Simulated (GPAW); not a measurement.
# Cost against accuracy in the optics of InP, part 2 of 2

How far do the settings move the optical read-outs of InP? The cell comes from an older database entry, whose edges can differ from later determinations, mostly by under a per cent.

GPAW 26.7.0; DFT, LDA, plane-wave PAW (GPAW data sets), scalar-relativistic, RPA, optical limit.

So far, electronic dielectric constant ε∞, mean over x, y and z (by symmetry where fewer were run): step 3 (dielectric function, RPA) 16.9.

The database entry behind the starting cell differs from later determinations by our own check (0.1 to 0.3 % short, probably kX units), so it need not match the best structure at ambient conditions.

### Step 7. Scissors of 1.6 eV

A scissors shift moves all empty bands up rigidly, as a cheap stand-in for the quasiparticle correction.

The input, df.py:

```python
from gpaw.response.df import DielectricFunction

df = DielectricFunction('full.gpw', frequencies={'type': 'nonlinear', 'domega0': 0.03, 'omega2': 8},
                        ecut=50,
                        eta=0.15,
                        nbands=47,
                        eshift=1.6,
                        txt='df.txt')
for direction in ['x']:
    df.get_dielectric_function(xc='RPA', direction=direction, filename=f'df_{direction}.csv')
```

Launch:

```sh
OMP_NUM_THREADS=1 python df.py
```

Log:

```text
Using integrator: PointIntegrator
NonLinearFrequencyDescriptor(from 0.000 to 57.067 eV, 482 points)
Nonperiodic BCs:  [False False False]
Using integrator: PointIntegrator
NonLinearFrequencyDescriptor(from 0.000 to 57.067 eV, 482 points)
Nonperiodic BCs:  [False False False]

Calculating chi0 body with:
    Ground state adapter containing:
    Number of spins: 1
    Number of kpoints: 1000
    Number of irreducible kpoints: 47
    Number of completely occupied states: 9
    Number of partially occupied states: 9

    Linear response parametrization:
    q_c: [0.0, 0.0, 0.0]
[...]
Calculating chi0 optical extensions with:
    Ground state adapter containing:
    Number of spins: 1
    Number of kpoints: 1000
    Number of irreducible kpoints: 47
    Number of completely occupied states: 9
    Number of partially occupied states: 9

    Linear response parametrization:
    Number of frequency points: 482
    Planewave cutoff: 50.0
    Number of bands: 47
    Number of planewaves: 51
    Broadening (eta): 0.15
Integrating chi0 head and wings.

Symmetries of q_c:
    Direct symmetries (Uq -> q): 24
    Indirect symmetries (TUq -> q): 24
In total 48 allowed symmetries.

47 groups of equivalent kpoints. 95.3% reduction.

Integral kind: spectral function wings
```

It took 22 s on 1 thread of Arm Neoverse N1, shared host; peak memory 0.28 GiB.

This step gave:

| Item | Value |
| --- | --- |
| electronic dielectric constant ε∞, mean over x, y and z (by symmetry where fewer were run) | 9.398 |
| main peak of Im epsilon, first axis | 5.714 eV |

The Im ε has structure finer than the step of the table below, so its rows give means over 0.25 eV, whole bins alone (the curve runs from 0 to 14.0 eV). Peaks (eV: height): base run 0.492: 9.78, 2.243: 10.5, 4.112: 21.3, 4.934: 14.4; scissors of 1.6 eV 2.095: 10.1, 3.850: 10.6, 5.715: 21.5, 6.548: 14.6.

The runs together. The Im ε by photon energy; means over each step:

```
photon energy (eV)  base run  scissors of 1.6 eV
              0.25      3.16              0.0471
              0.50      8.18               0.100
              0.75      2.92               0.167
              1.00      1.53               0.265
              1.25      2.68               0.436
              1.50      4.79               0.818
              1.75      3.44                2.16
              2.00      7.61                7.68
              2.25      9.97                5.29
              2.50      7.67                1.93
              2.75      8.30                2.04
              3.00      9.76                4.68
              3.25      9.25                3.75
              3.50      8.05                5.47
              3.75      11.0                10.0
              4.00      18.2                8.57
              4.25      16.6                7.87
              4.50      9.18                9.50
              4.75      11.3                9.95
              5.00      13.4                8.31
              5.25      8.64                9.19
              5.50      8.00                15.3
              5.75      7.20                19.7
              6.00      5.70                11.0
              6.25      5.61                9.91
              6.50      5.14                13.7
              6.75      4.56                10.7
              7.00      3.79                7.86
              7.25      3.43                8.07
              7.50      3.04                6.14
              7.75      2.78                5.71
              8.00      2.29                5.49
              8.25      2.24                4.86
              8.50      1.99                4.24
              8.75      1.85                3.64
              9.00      1.82                3.21
              9.25      1.66                3.05
              9.50      1.53                2.50
              9.75      1.14                2.34
             10.00      1.26                2.13
             10.25      1.26                2.00
             10.50      1.01                1.83
             10.75     0.924                1.82
             11.00     0.794                1.64
             11.25     0.748                1.32
             11.50     0.701                1.22
             11.75     0.636                1.35
             12.00     0.547                1.14
             12.25     0.556               0.976
             12.50     0.532               0.890
             12.75     0.540               0.777
             13.00     0.488               0.760
             13.25     0.485               0.685
             13.50     0.475               0.604
             13.75     0.414               0.568
```

ε∞ goes from 16.9 to 9.40, at about the same cost with the bands' step included (this step alone took 22 s, against 22 s).

### Step 8. Scissors of 2 eV

df.py, as its differences from that of step 7:

```diff
@@ -6,3 +6,3 @@
                         nbands=47,
-                        eshift=1.6,
+                        eshift=2.0,
                         txt='df.txt')
```

Launch:

```sh
OMP_NUM_THREADS=1 python df.py
```

Log:

```text
Using integrator: PointIntegrator
NonLinearFrequencyDescriptor(from 0.000 to 57.067 eV, 482 points)
Nonperiodic BCs:  [False False False]
Using integrator: PointIntegrator
NonLinearFrequencyDescriptor(from 0.000 to 57.067 eV, 482 points)
Nonperiodic BCs:  [False False False]

Calculating chi0 body with:
    Ground state adapter containing:
    Number of spins: 1
    Number of kpoints: 1000
    Number of irreducible kpoints: 47
    Number of completely occupied states: 9
    Number of partially occupied states: 9

    Linear response parametrization:
    q_c: [0.0, 0.0, 0.0]
[...]
Calculating chi0 optical extensions with:
    Ground state adapter containing:
    Number of spins: 1
    Number of kpoints: 1000
    Number of irreducible kpoints: 47
    Number of completely occupied states: 9
    Number of partially occupied states: 9

    Linear response parametrization:
    Number of frequency points: 482
    Planewave cutoff: 50.0
    Number of bands: 47
    Number of planewaves: 51
    Broadening (eta): 0.15
Integrating chi0 head and wings.

Symmetries of q_c:
    Direct symmetries (Uq -> q): 24
    Indirect symmetries (TUq -> q): 24
In total 48 allowed symmetries.

47 groups of equivalent kpoints. 95.3% reduction.

Integral kind: spectral function wings
```

Elapsed: 22 s, on 1 thread; peak memory 0.28 GiB.

Read-outs, printed or worked out from the files:

- electronic dielectric constant ε∞, mean over x, y and z (by symmetry where fewer were run): 8.691
- main peak of Im epsilon, first axis: 6.115 eV

The Im ε has structure finer than the step of the table below, so its rows give means over 0.25 eV, whole bins alone (the curve runs from 0 to 14.0 eV). Peaks (eV: height): base run 0.492: 9.78, 2.243: 10.5, 4.112: 21.3, 4.934: 14.4; scissors of 2 eV 2.470: 10.2, 4.245: 10.7, 6.125: 21.5, 6.930: 14.6.

The runs together. Im ε against photon energy; means over each step:

```
photon energy (eV)  base run  scissors of 2 eV
              0.25      3.16            0.0315
              0.50      8.18            0.0654
              0.75      2.92             0.105
              1.00      1.53             0.156
              1.25      2.68             0.228
              1.50      4.79             0.343
              1.75      3.44             0.566
              2.00      7.61              1.15
              2.25      9.97              3.76
              2.50      7.67              8.53
              2.75      8.30              3.18
              3.00      9.76              1.73
              3.25      9.25              2.86
              3.50      8.05              4.90
              3.75      11.0              3.61
              4.00      18.2              7.72
              4.25      16.6              10.1
              4.50      9.18              7.79
              4.75      11.3              8.43
              5.00      13.4              9.89
              5.25      8.64              9.39
              5.50      8.00              8.19
              5.75      7.20              11.1
              6.00      5.70              18.4
              6.25      5.61              16.7
              6.50      5.14              9.38
              6.75      4.56              11.4
              7.00      3.79              13.6
              7.25      3.43              8.85
              7.50      3.04              8.12
              7.75      2.78              7.33
              8.00      2.29              5.83
              8.25      2.24              5.73
              8.50      1.99              5.27
              8.75      1.85              4.67
              9.00      1.82              3.91
              9.25      1.66              3.53
              9.50      1.53              3.14
              9.75      1.14              2.87
             10.00      1.26              2.38
             10.25      1.26              2.31
             10.50      1.01              2.07
             10.75     0.924              1.92
             11.00     0.794              1.88
             11.25     0.748              1.73
             11.50     0.701              1.58
             11.75     0.636              1.20
             12.00     0.547              1.31
             12.25     0.556              1.31
             12.50     0.532              1.05
             12.75     0.540             0.966
             13.00     0.488             0.833
             13.25     0.485             0.782
             13.50     0.475             0.734
             13.75     0.414             0.666
```

ε∞ goes from 16.9 to 8.69, at about the same cost with the bands' step included (this step alone took 22 s, against 22 s).

### Step 9. The ladder

Times include the step that made the bands; memory is that of the last step alone.

Times are for 1 thread of Arm Neoverse N1, shared host. The runs compared:

```
no.                       run  electronic dielectric constant ε∞, mean over x, y and z (by symmetry where fewer were run)     time  memory (GiB)
  1  dielectric function, RPA                                                                                       16.86  2.9 min          0.28
  2        scissors of 0.4 eV                                                                                       13.38  2.9 min          0.28
  3        scissors of 0.8 eV                                                                                       11.52  2.9 min          0.28
  4        scissors of 1.2 eV                                                                                       10.30  2.9 min          0.28
  5        scissors of 1.6 eV                                                                                       9.398  2.9 min          0.28
  6          scissors of 2 eV                                                                                       8.691  2.9 min          0.28
```

### Step 10. Outcome

| Quantity | Value |
| --- | --- |
| electronic dielectric constant ε∞, mean over x, y and z (by symmetry where fewer were run) (RPA) | 16.9 |

In words: ε∞ moves most in “scissors of 2 eV” (-48 %), “scissors of 1.6 eV” (-44 %) and “scissors of 1.2 eV” (-39 %). On the mesh the gap is 0.48 eV and the least direct gap 0.48 eV. Across the runs of step 9 the electronic dielectric constant ε∞, mean over x, y and z (by symmetry where fewer were run) runs from 8.69 (scissors of 2 eV) to 16.9 (dielectric function, RPA). Excitons and phonon-assisted transitions are missing; LDA gaps are as a rule too small, which pulls the onset down and ε∞ up. Spin-orbit coupling is left out although heavy atoms are present. In the base run the sum runs over mesh points 0.19 Å⁻¹ apart with no interpolation, so peaks are partly noise of the mesh; over so small a direct gap single mesh points weigh heavily, so ε∞, n and their changes from run to run can be far off.

[Machine, clock and banner lines and Python warnings are left out of the logs.]

[Logs are printed without paths, hosts, clocks, repeated set-up lines and the standing remarks that a program may print on its own settings, such as how far it seeks lower states.]

[Hosts, paths, dates, database ids (printed as entryN), source tags and the programs' standing remarks are cut or masked in the printed files.]
